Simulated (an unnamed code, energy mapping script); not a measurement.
# EuGe3Rh: J from the energies of magnetic orders

Wanted: the magnetic order of EuGe3Rh, its couplings and an estimate of its ordering temperature, by PBE+U (6 eV).

Calculated with the unnamed code; PBE with U = 6 eV on Eu f, ortho-atomic projectors; plane waves, U on orthogonalised atomic orbitals unless named otherwise, collinear spin, no spin–orbit coupling.

This is a report of a sequence of runs, with most program output left out.

## Step 1: Starting point

It takes space group I4mm (No. 107, tetragonal). Conventional cell: a = 4.410 Å, b = 4.410 Å, c = 10.070 Å, α = 90.00°, β = 90.00°, γ = 90.00°. Nearest to Eu lie 12 Ge at 3.23 to 3.41 Å and 5 Rh at 3.48 to 3.49 Å. Ge has 2 Rh at 2.44 Å and 6 Ge at 2.72 to 3.12 Å and 4 Eu at 3.29 to 3.41 Å nearest. Nearest to Ge lie 1 Rh at 2.39 Å and 4 Ge at 2.72 Å and 4 Eu at 3.23 Å. Rh has 5 Ge at 2.39 to 2.44 Å and 5 Eu at 3.48 to 3.49 Å nearest. Farther neighbours are not listed.

The cell comes from a database of computed structures, and need not be the one that the compound takes in experiment.

The U corrects the self-interaction that lets semilocal functionals spread d and f electrons too far. Its value here is typed, not computed.

## Step 2: Probe run

One run in the crystal's own cell, under PBE with U = 5.4 eV on Eu f, ortho-atomic projectors, shows which elements keep a moment. Transition or f elements with 0.3 μB or more enter the spin model; moments induced on other atoms do not.

Input file input.yaml:

```yaml
crystal:
  lattice:
    - [-2.20491697, 2.20491697, 5.03500191]
    - [2.20491697, -2.20491697, 5.03500191]
    - [2.20491697, 2.20491697, -5.03500191]
  atoms:
    - { symbol: Eu, position: [0.00195683, 0.00195683, 0.0], spin: 7.0 }
    - { symbol: Ge, position: [0.24426867, 0.74426867, 0.5] }
    - { symbol: Ge, position: [0.74426867, 0.24426867, 0.5] }
    - { symbol: Ge, position: [0.58653914, 0.58653914, 0.0] }
    - { symbol: Rh, position: [0.3487667, 0.3487667, 0.0] }
magnetization:
  spin_polarized: true
kpoints:
  mp_grid: { grid: [10, 10, 10] }
hamiltonian:
  xc: pbe
  hubbard:
    sites: [{ species: Eu, l: f, u_eff: 5.4 }]
    projectors: ortho-atomic
scf:
  occupations: { method: fermi_dirac, width: 0.1 }
output:
  eigenvalues: true
```

The run is started by

```sh
> dft run input.yaml --threads 4 --pin off --max-ram 8192MiB --backend cpu --events-out ev --progress --plain --runs-dir out
```

The job ended after 82 s (4 threads of Arm Neoverse V2, shared host; peak memory 1.2 GiB; 5.2 min of CPU time).

Spin moment in the sphere by atom:

```csv
atom,spin moment in the sphere (μB)
Eu1,6.89
Ge2,-0.01
Ge3,-0.01
Ge4,-0.01
Rh5,-0.03
```

The run ends ferromagnetic; Eu carries the moments.

## Step 3: Seed run in the crystal's own cell

A corrected shell can settle in several orbital fillings. One parallel run, with an occupation width a fifth wider than the orders use, therefore is to supply the occupation matrices. All orders start from them.

Changes to input.yaml since step 2:

```diff
@@ -18,6 +18,6 @@
   hubbard:
-    sites: [{ species: Eu, l: f, u_eff: 5.4 }]
+    sites: [{ species: Eu, l: f, u_eff: 6.0 }]
     projectors: ortho-atomic
 scf:
-  occupations: { method: fermi_dirac, width: 0.1 }
+  occupations: { method: fermi_dirac, width: 0.12 }
 output:
```

It took 75 s on 4 threads; peak memory 1.2 GiB; 4.8 min of CPU time.

Numbers from this step:

```
final state                       : ferromagnetic
electrons in the corrected shells : 6.937 e
largest moment                    : 6.899 μB
```

## Step 4: Parallel start in cell A (10 atoms)

Each cell gets its own parallel run on the same mesh, so that most of the mesh error cancels in the differences.

Input file input.yaml:

```yaml
crystal:
  lattice:
    - [4.40983394, 0.0, 0.0]
    - [2.20491697, -2.20491697, -5.03500191]
    - [2.20491697, 6.61475091, -5.03500191]
  atoms:
    - { symbol: Eu, position: [0.00195683, 0.997064755, 0.999021585], spin: 7.0 }
    - { symbol: Eu, position: [0.00195683, 0.497064755, 0.499021585], spin: 7.0 }
    - { symbol: Ge, position: [0.74426867, 0.633596995, 0.877865665] }
    - { symbol: Ge, position: [0.74426867, 0.133596995, 0.377865665] }
    - { symbol: Ge, position: [0.24426867, 0.383596995, 0.127865665] }
    - { symbol: Ge, position: [0.24426867, 0.883596995, 0.627865665] }
    - { symbol: Ge, position: [0.58653914, 0.12019129, 0.70673043] }
    - { symbol: Ge, position: [0.58653914, 0.62019129, 0.20673043] }
    - { symbol: Rh, position: [0.3487667, 0.47684995, 0.82561665] }
    - { symbol: Rh, position: [0.3487667, 0.97684995, 0.32561665] }
magnetization:
  spin_polarized: true
kpoints:
  mp_grid: { grid: [8, 8, 8] }
hamiltonian:
  xc: pbe
  hubbard:
    sites:
      - { species: Eu, l: f, u_eff: 6.0 }
      - { site: 0, l: f, u_eff: 6.0, starting_ns: [{ spin: up, occupation_matrix: eu1_major }, { spin: down, occupation_matrix: eu1_minor }] }
      - { site: 1, l: f, u_eff: 6.0, starting_ns: [{ spin: up, occupation_matrix: eu1_major }, { spin: down, occupation_matrix: eu1_minor }] }
    projectors: ortho-atomic
    occupation_matrices:
      eu1_major:
        matrix:
          - [0.988, 0.0, 0.0, 0.0, 0.0, 0.0, 0.0]
          - [0.0, 0.991, 0.0, 0.0, 0.0, -0.003, 0.0]
          - [0.0, 0.0, 0.991, 0.0, 0.0, 0.0, 0.003]
          - [0.0, 0.0, 0.0, 0.991, 0.0, 0.0, 0.0]
          - [0.0, 0.0, 0.0, 0.0, 0.986, 0.0, 0.0]
          - [0.0, -0.003, 0.0, 0.0, 0.0, 0.99, 0.0]
          - [0.0, 0.0, 0.003, 0.0, 0.0, 0.0, 0.99]
      eu1_minor:
        matrix:
          - [0.002, 0.0, 0.0, 0.0, 0.0, 0.0, 0.0]
          - [0.0, 0.001, 0.0, 0.0, 0.0, 0.0, 0.0]
          - [0.0, 0.0, 0.001, 0.0, 0.0, 0.0, 0.0]
          - [0.0, 0.0, 0.0, 0.002, 0.0, 0.0, 0.0]
          - [0.0, 0.0, 0.0, 0.0, 0.002, 0.0, 0.0]
          - [0.0, 0.0, 0.0, 0.0, 0.0, 0.001, 0.0]
          - [0.0, 0.0, 0.0, 0.0, 0.0, 0.0, 0.001]
scf:
  occupations: { method: fermi_dirac, width: 0.1 }
output:
  eigenvalues: true
  write_density: true
  write_potential: true
  elf: true
  volumetric_format: npy
```

Wall time 5.9 min (4 threads); peak memory 4.4 GiB; 23 min of CPU time.

Spin moment in the sphere by atom:

```csv
atom,spin moment in the sphere (μB)
Eu1,6.90
Eu2,6.90
Ge3,-0.01
Ge4,-0.01
Ge5,-0.01
Ge6,-0.01
Ge7,-0.01
Ge8,-0.01
Rh9,-0.03
Rh10,-0.03
```

The run ends ferromagnetic.

Spin density in the ac plane at fractional y = 0.477, with atoms of Eu and Rh within 0.2 Å of it.

Values in e/Å³, 24 rows by 14 columns, each cell a mean:
```
 0  0  0  0  0  0  0  0  0  0  0  0  0  0
 0  0  0  0  0  0  0  0  0  0  0  0  0  0
 0  0  0  0  0  0  0  0  0  0  0  0  0  0
 0  0  0  0  0  0  0  0  0  0  0  0  0  0
 0  0  0  0  0  0  0  0  0  0  0  0  0  0
 0  0  0  0  0  0  0  0  0  0  0  0  0  0
 0  0  0  0  0  0  0  0  0  0  0  0  0  0
 0  0  0  0  0  0  0  0  0  0  0  0  0  0
 0  0  0  0  0  0  0  0  0  0  0  0  0  0
 1  0  0  0  0  0  0  0  0  0  0  0  0  1
 5  2  0  0  0  0  0  0  0  0  0  0  1  4
14  7  1  0  0  0  0  0  0  0  0  0  2  9
 9  6  1  0  0  0  0  0  0  0  0  0  1  4
 2  1  1  0  0  0  0  0  0  0  0  0  0  1
 0  0  0  0  0  0  0  0  0  0  0  0  0  0
 0  0  0  0  0  0  0  0  0  0  0  0  0  0
 0  0  0  0  0  0  0  0  0  0  0  0  0  0
 0  0  0  0  0  0  0  0  0  0  0  0  0  0
 0  0  0  0  0  0  0  0  0  0  0  0  0  0
 0  0  0  0  0  0  0  0  0  0  0  0  0  0
 0  0  0  0  0  0  0  0  0  0  0  0  0  0
 0  0  0  0  0  0  0  0  0  0  0  0  0  0
 0  0  0  0  0  0  0  0  0  0  0  0  0  0
 0  0  0  0  0  0  0  0  0  0  0  0  0  0
```
Columns run along a (4.4 Å), rows up along c (8.6 Å). Atoms in or near the plane, at fractional coordinates: Eu at (0.00, 0.50), Rh at (0.35, 0.83).

ELF in the ac plane at fractional y = 0.477, with atoms of Eu and Rh within 0.2 Å of it. It is the smooth field of the valence electrons, not physical close to the nuclei.

Values, 24 rows by 14 columns, each cell a mean:
```
0.36 0.32 0.32 0.34 0.34 0.33 0.31 0.33 0.39 0.38 0.35 0.35 0.37 0.40
0.42 0.29 0.28 0.38 0.42 0.38 0.29 0.30 0.42 0.43 0.39 0.37 0.39 0.44
0.45 0.30 0.38 0.61 0.69 0.67 0.52 0.33 0.36 0.47 0.44 0.40 0.41 0.46
0.45 0.30 0.40 0.68 0.76 0.77 0.69 0.46 0.29 0.43 0.49 0.46 0.46 0.49
0.44 0.28 0.32 0.62 0.75 0.77 0.73 0.54 0.27 0.33 0.47 0.51 0.51 0.52
0.38 0.29 0.25 0.42 0.61 0.68 0.64 0.48 0.27 0.28 0.37 0.42 0.42 0.42
0.21 0.26 0.27 0.27 0.30 0.35 0.34 0.29 0.26 0.28 0.26 0.20 0.16 0.16
0.09 0.12 0.19 0.27 0.27 0.24 0.24 0.25 0.28 0.24 0.15 0.09 0.08 0.09
0.36 0.22 0.12 0.15 0.23 0.27 0.28 0.28 0.24 0.15 0.10 0.20 0.35 0.41
0.73 0.62 0.38 0.13 0.11 0.18 0.23 0.22 0.15 0.09 0.17 0.49 0.69 0.74
0.61 0.74 0.70 0.34 0.09 0.07 0.11 0.12 0.08 0.07 0.25 0.66 0.77 0.66
0.09 0.48 0.77 0.56 0.18 0.05 0.07 0.08 0.06 0.06 0.23 0.66 0.75 0.40
0.38 0.57 0.78 0.63 0.24 0.06 0.08 0.12 0.10 0.06 0.12 0.50 0.74 0.67
0.76 0.77 0.75 0.52 0.19 0.07 0.16 0.25 0.25 0.16 0.09 0.21 0.53 0.73
0.53 0.56 0.48 0.25 0.10 0.12 0.28 0.41 0.43 0.36 0.21 0.10 0.18 0.37
0.14 0.16 0.13 0.09 0.10 0.22 0.40 0.49 0.51 0.49 0.41 0.24 0.12 0.10
0.16 0.16 0.17 0.17 0.21 0.33 0.43 0.44 0.43 0.44 0.44 0.40 0.28 0.19
0.43 0.47 0.47 0.44 0.41 0.42 0.44 0.41 0.38 0.38 0.40 0.43 0.43 0.40
0.51 0.49 0.48 0.49 0.51 0.52 0.48 0.42 0.37 0.35 0.38 0.42 0.49 0.52
0.45 0.40 0.35 0.36 0.42 0.49 0.51 0.46 0.41 0.39 0.40 0.44 0.50 0.52
0.40 0.33 0.21 0.20 0.31 0.40 0.45 0.45 0.43 0.43 0.43 0.44 0.45 0.46
0.36 0.34 0.23 0.18 0.27 0.36 0.37 0.35 0.35 0.38 0.40 0.37 0.34 0.36
0.35 0.37 0.37 0.34 0.36 0.38 0.35 0.29 0.26 0.29 0.31 0.30 0.26 0.27
0.33 0.40 0.44 0.45 0.45 0.43 0.38 0.31 0.29 0.32 0.33 0.33 0.31 0.29
```
Columns run along a (4.4 Å), rows up along c (8.6 Å). Atoms in or near the plane, at fractional coordinates: Eu at (0.00, 0.50), Rh at (0.35, 0.83).

## Step 5: Run 2 (compensated +−; cell A, 10 atoms)

This order reverses 2 of the 4 neighbours at 4.41 Å, 4 of the 8 neighbours at 5.92 Å and 4 of the 4 neighbours at 6.24 Å, counted for an average magnetic atom.

Changes to input.yaml since step 4:

```diff
@@ -7,3 +7,3 @@
     - { symbol: Eu, position: [0.00195683, 0.997064755, 0.999021585], spin: 7.0 }
-    - { symbol: Eu, position: [0.00195683, 0.497064755, 0.499021585], spin: 7.0 }
+    - { symbol: Eu, position: [0.00195683, 0.497064755, 0.499021585], spin: -7.0 }
     - { symbol: Ge, position: [0.74426867, 0.633596995, 0.877865665] }
@@ -26,3 +26,3 @@
       - { site: 0, l: f, u_eff: 6.0, starting_ns: [{ spin: up, occupation_matrix: eu1_major }, { spin: down, occupation_matrix: eu1_minor }] }
-      - { site: 1, l: f, u_eff: 6.0, starting_ns: [{ spin: up, occupation_matrix: eu1_major }, { spin: down, occupation_matrix: eu1_minor }] }
+      - { site: 1, l: f, u_eff: 6.0, starting_ns: [{ spin: up, occupation_matrix: eu1_minor }, { spin: down, occupation_matrix: eu1_major }] }
     projectors: ortho-atomic
```

The job ended after 3.2 min (4 threads; peak memory 3.9 GiB).

Spin moment in the sphere by atom:

```csv
atom,spin moment in the sphere (μB)
Eu1,6.90
Eu2,-6.90
Ge3,0.00
Ge4,0.00
Ge5,0.00
Ge6,0.00
Ge7,0.00
Ge8,0.00
Rh9,0.00
Rh10,0.00
```

The run ends antiferromagnetic, 2.47 meV a magnetic atom below the parallel order of its cell (energies taken at zero occupation width, not the printed F).

Spin density in the ac plane at fractional y = 0.477, with atoms of Eu and Rh within 0.2 Å of it.

Ten even steps from '_' (-14 e/Å³) to '@' (0 e/Å³), each cell a mean:
```
@@@@@@@@@@@@@@@@@@@@@@@@@@@@
@@@@@@@@@@@@@@@@@@@@@@@@@@@@
@@@@@@@@@@@@@@@@@@@@@@@@@@@@
@@@@@@@@@@@@@@@@@@@@@@@@@@@@
@@@@@@@@@@@@@@@@@@@@@@@@@@@@
@@@@@@@@@@@@@@@@@@@@@@@@@@@@
@@@@@@@@@@@@@@@@@@@@@@@@@@@@
@@@@@@@@@@@@@@@@@@@@@@@@@@@@
@@@@@@@@@@@@@@@@@@@@@@@@@@@@
@@@@@@@@@@@@@@@@@@@@@@@@@@@@
**%%@@@@@@@@@@@@@@@@@@@@%%**
__==%%@@@@@@@@@@@@@@@@@@%%--
--++%%@@@@@@@@@@@@@@@@@@@@##
%%%%@@@@@@@@@@@@@@@@@@@@@@@@
@@@@@@@@@@@@@@@@@@@@@@@@@@@@
@@@@@@@@@@@@@@@@@@@@@@@@@@@@
@@@@@@@@@@@@@@@@@@@@@@@@@@@@
@@@@@@@@@@@@@@@@@@@@@@@@@@@@
@@@@@@@@@@@@@@@@@@@@@@@@@@@@
@@@@@@@@@@@@@@@@@@@@@@@@@@@@
@@@@@@@@@@@@@@@@@@@@@@@@@@@@
@@@@@@@@@@@@@@@@@@@@@@@@@@@@
@@@@@@@@@@@@@@@@@@@@@@@@@@@@
@@@@@@@@@@@@@@@@@@@@@@@@@@@@
```
Columns run along a (4.4 Å), rows up along c (8.6 Å). Atoms in or near the plane, at fractional coordinates: Eu at (0.00, 0.50), Rh at (0.35, 0.83).

ELF in the ac plane at fractional y = 0.477, with atoms of Eu and Rh within 0.2 Å of it. It is the smooth field of the valence electrons, not physical close to the nuclei.

Ten even steps from '0' (0.05) to '9' (0.78), each cell a mean:
```
43334333444444
53345433554445
53478863455455
53489985356556
53379996335666
43257886334555
22333443233211
01233222321000
42112333210245
97410122101689
79840001002898
06971000002894
47972001001698
99961012210269
67520134542014
11100246665200
11112355555431
55554554444554
66566655444566
54445665444566
43223455555555
43213444444444
44444443233323
34555543333333
```
Columns run along a (4.4 Å), rows up along c (8.6 Å). Atoms in or near the plane, at fractional coordinates: Eu at (0.00, 0.50), Rh at (0.35, 0.83).

## Step 6: Parallel start in cell B (10 atoms)

A new cell needs its own zero of energy.

This run holds the same structure in another cell (b 5.922 → 4.410 Å, c 8.600 → 10.070 Å, α 72.1 → 90.0°, β 75.1 → 90.0°, γ 68.1 → 90.0°).

Input file input.yaml:

```yaml
crystal:
  lattice:
    - [0.0, -4.40983394, 0.0]
    - [-4.40983394, 0.0, 0.0]
    - [0.0, 0.0, -10.07000382]
  atoms:
    - { symbol: Eu, position: [0.5, 0.5, 0.49804317], spin: 7.0 }
    - { symbol: Eu, position: [0.0, 0.0, 0.99804317], spin: 7.0 }
    - { symbol: Ge, position: [0.5, 0.0, 0.25573133] }
    - { symbol: Ge, position: [0.0, 0.5, 0.75573133] }
    - { symbol: Ge, position: [0.0, 0.5, 0.25573133] }
    - { symbol: Ge, position: [0.5, 0.0, 0.75573133] }
    - { symbol: Ge, position: [0.5, 0.5, 0.91346086] }
    - { symbol: Ge, position: [0.0, 0.0, 0.41346086] }
    - { symbol: Rh, position: [0.5, 0.5, 0.1512333] }
    - { symbol: Rh, position: [0.0, 0.0, 0.6512333] }
magnetization:
  spin_polarized: true
kpoints:
  mp_grid: { grid: [7, 7, 3] }
hamiltonian:
  xc: pbe
  hubbard:
    sites:
      - { species: Eu, l: f, u_eff: 6.0 }
      - { site: 0, l: f, u_eff: 6.0, starting_ns: [{ spin: up, occupation_matrix: eu1_major }, { spin: down, occupation_matrix: eu1_minor }] }
      - { site: 1, l: f, u_eff: 6.0, starting_ns: [{ spin: up, occupation_matrix: eu1_major }, { spin: down, occupation_matrix: eu1_minor }] }
    projectors: ortho-atomic
    occupation_matrices:
      eu1_major:
        matrix:
          - [0.988, 0.0, 0.0, 0.0, 0.0, 0.0, 0.0]
          - [0.0, 0.991, 0.0, 0.0, 0.0, -0.003, 0.0]
          - [0.0, 0.0, 0.991, 0.0, 0.0, 0.0, 0.003]
          - [0.0, 0.0, 0.0, 0.991, 0.0, 0.0, 0.0]
          - [0.0, 0.0, 0.0, 0.0, 0.986, 0.0, 0.0]
          - [0.0, -0.003, 0.0, 0.0, 0.0, 0.99, 0.0]
          - [0.0, 0.0, 0.003, 0.0, 0.0, 0.0, 0.99]
      eu1_minor:
        matrix:
          - [0.002, 0.0, 0.0, 0.0, 0.0, 0.0, 0.0]
          - [0.0, 0.001, 0.0, 0.0, 0.0, 0.0, 0.0]
          - [0.0, 0.0, 0.001, 0.0, 0.0, 0.0, 0.0]
          - [0.0, 0.0, 0.0, 0.002, 0.0, 0.0, 0.0]
          - [0.0, 0.0, 0.0, 0.0, 0.002, 0.0, 0.0]
          - [0.0, 0.0, 0.0, 0.0, 0.0, 0.001, 0.0]
          - [0.0, 0.0, 0.0, 0.0, 0.0, 0.0, 0.001]
scf:
  occupations: { method: fermi_dirac, width: 0.1 }
output:
  eigenvalues: true
```

Elapsed: 46 s, on 4 threads; peak memory 1.1 GiB; 2.9 min of CPU time.

The run ends ferromagnetic. For each magnetic atom its energy differs from the parallel run of the first cell by 9.64 meV, an error that one common reference would have brought in.

## Step 7: Order 4: compensated +−, cell B of 10 atoms

This order reverses 0 of the 4 neighbours at 4.41 Å, 8 of the 8 neighbours at 5.92 Å and 0 of the 4 neighbours at 6.24 Å, counted for an average magnetic atom.

Changes to input.yaml since step 6:

```diff
@@ -7,3 +7,3 @@
     - { symbol: Eu, position: [0.5, 0.5, 0.49804317], spin: 7.0 }
-    - { symbol: Eu, position: [0.0, 0.0, 0.99804317], spin: 7.0 }
+    - { symbol: Eu, position: [0.0, 0.0, 0.99804317], spin: -7.0 }
     - { symbol: Ge, position: [0.5, 0.0, 0.25573133] }
@@ -26,3 +26,3 @@
       - { site: 0, l: f, u_eff: 6.0, starting_ns: [{ spin: up, occupation_matrix: eu1_major }, { spin: down, occupation_matrix: eu1_minor }] }
-      - { site: 1, l: f, u_eff: 6.0, starting_ns: [{ spin: up, occupation_matrix: eu1_major }, { spin: down, occupation_matrix: eu1_minor }] }
+      - { site: 1, l: f, u_eff: 6.0, starting_ns: [{ spin: up, occupation_matrix: eu1_minor }, { spin: down, occupation_matrix: eu1_major }] }
     projectors: ortho-atomic
```

Wall time 24 s (4 threads); peak memory 1.1 GiB.

The run ends antiferromagnetic, 3.30 meV a magnetic atom below the parallel order of its cell (energies taken at zero occupation width, not the printed F).

## Step 8: Order 5: parallel, cell C of 10 atoms

The parallel order again, as the reference for this cell.

This run holds the same structure in another cell (a 4.410 → 5.922 Å, b 4.410 → 5.922 Å, c 10.070 → 6.236 Å, γ 90.0 → 116.5°).

Input file input.yaml:

```yaml
crystal:
  lattice:
    - [2.20491697, -2.20491697, -5.03500191]
    - [2.20491697, -2.20491697, 5.03500191]
    - [-4.40983394, -4.40983394, 0.0]
  atoms:
    - { symbol: Eu, position: [0.49804317, 0.50195683, 0.5], spin: 7.0 }
    - { symbol: Eu, position: [0.99804317, 0.00195683, 0.0], spin: 7.0 }
    - { symbol: Ge, position: [0.50573133, 0.99426867, 0.25] }
    - { symbol: Ge, position: [0.00573133, 0.49426867, 0.75] }
    - { symbol: Ge, position: [0.00573133, 0.49426867, 0.25] }
    - { symbol: Ge, position: [0.50573133, 0.99426867, 0.75] }
    - { symbol: Ge, position: [0.91346086, 0.08653914, 0.5] }
    - { symbol: Ge, position: [0.41346086, 0.58653914, 0.0] }
    - { symbol: Rh, position: [0.1512333, 0.8487667, 0.5] }
    - { symbol: Rh, position: [0.6512333, 0.3487667, 0.0] }
magnetization:
  spin_polarized: true
kpoints:
  mp_grid: { grid: [6, 6, 5] }
hamiltonian:
  xc: pbe
  hubbard:
    sites:
      - { species: Eu, l: f, u_eff: 6.0 }
      - { site: 0, l: f, u_eff: 6.0, starting_ns: [{ spin: up, occupation_matrix: eu1_major }, { spin: down, occupation_matrix: eu1_minor }] }
      - { site: 1, l: f, u_eff: 6.0, starting_ns: [{ spin: up, occupation_matrix: eu1_major }, { spin: down, occupation_matrix: eu1_minor }] }
    projectors: ortho-atomic
    occupation_matrices:
      eu1_major:
        matrix:
          - [0.988, 0.0, 0.0, 0.0, 0.0, 0.0, 0.0]
          - [0.0, 0.991, 0.0, 0.0, 0.0, -0.003, 0.0]
          - [0.0, 0.0, 0.991, 0.0, 0.0, 0.0, 0.003]
          - [0.0, 0.0, 0.0, 0.991, 0.0, 0.0, 0.0]
          - [0.0, 0.0, 0.0, 0.0, 0.986, 0.0, 0.0]
          - [0.0, -0.003, 0.0, 0.0, 0.0, 0.99, 0.0]
          - [0.0, 0.0, 0.003, 0.0, 0.0, 0.0, 0.99]
      eu1_minor:
        matrix:
          - [0.002, 0.0, 0.0, 0.0, 0.0, 0.0, 0.0]
          - [0.0, 0.001, 0.0, 0.0, 0.0, 0.0, 0.0]
          - [0.0, 0.0, 0.001, 0.0, 0.0, 0.0, 0.0]
          - [0.0, 0.0, 0.0, 0.002, 0.0, 0.0, 0.0]
          - [0.0, 0.0, 0.0, 0.0, 0.002, 0.0, 0.0]
          - [0.0, 0.0, 0.0, 0.0, 0.0, 0.001, 0.0]
          - [0.0, 0.0, 0.0, 0.0, 0.0, 0.0, 0.001]
scf:
  occupations: { method: fermi_dirac, width: 0.1 }
output:
  eigenvalues: true
```

Elapsed: 80 s, on 4 threads; peak memory 1.6 GiB; 5.2 min of CPU time.

The run ends ferromagnetic. For each magnetic atom its energy differs from the parallel run of the first cell by -1.09 meV, an error that one common reference would have brought in.

## Step 9: Compensated +− start in cell C (10 atoms)

This order reverses 4 of the 4 neighbours at 4.41 Å, 4 of the 8 neighbours at 5.92 Å and 0 of the 4 neighbours at 6.24 Å, counted for an average magnetic atom.

Changes to input.yaml since step 8:

```diff
@@ -7,3 +7,3 @@
     - { symbol: Eu, position: [0.49804317, 0.50195683, 0.5], spin: 7.0 }
-    - { symbol: Eu, position: [0.99804317, 0.00195683, 0.0], spin: 7.0 }
+    - { symbol: Eu, position: [0.99804317, 0.00195683, 0.0], spin: -7.0 }
     - { symbol: Ge, position: [0.50573133, 0.99426867, 0.25] }
@@ -26,3 +26,3 @@
       - { site: 0, l: f, u_eff: 6.0, starting_ns: [{ spin: up, occupation_matrix: eu1_major }, { spin: down, occupation_matrix: eu1_minor }] }
-      - { site: 1, l: f, u_eff: 6.0, starting_ns: [{ spin: up, occupation_matrix: eu1_major }, { spin: down, occupation_matrix: eu1_minor }] }
+      - { site: 1, l: f, u_eff: 6.0, starting_ns: [{ spin: up, occupation_matrix: eu1_minor }, { spin: down, occupation_matrix: eu1_major }] }
     projectors: ortho-atomic
```

Wall time 83 s (4 threads); peak memory 1.6 GiB.

The run ends antiferromagnetic, 2.21 meV a magnetic atom below the parallel order of its cell (energies taken at zero occupation width, not the printed F).

(Continued in part 2 of 2.)

[Logs and program files are shortened in this print: banners, set-up blocks, solver, clock and traceback lines can be left out without a mark of their own.]

[Logs are printed without paths, hosts, clocks, repeated set-up lines and the standing remarks that a program may print on its own settings, such as how far it seeks lower states.]

[Hosts, paths, dates, database ids (printed as entryN), source tags and the programs' standing remarks are cut or masked in the printed files.]

[Where a cell is said to come from a database of computed structures, the database is the Materials Project.]
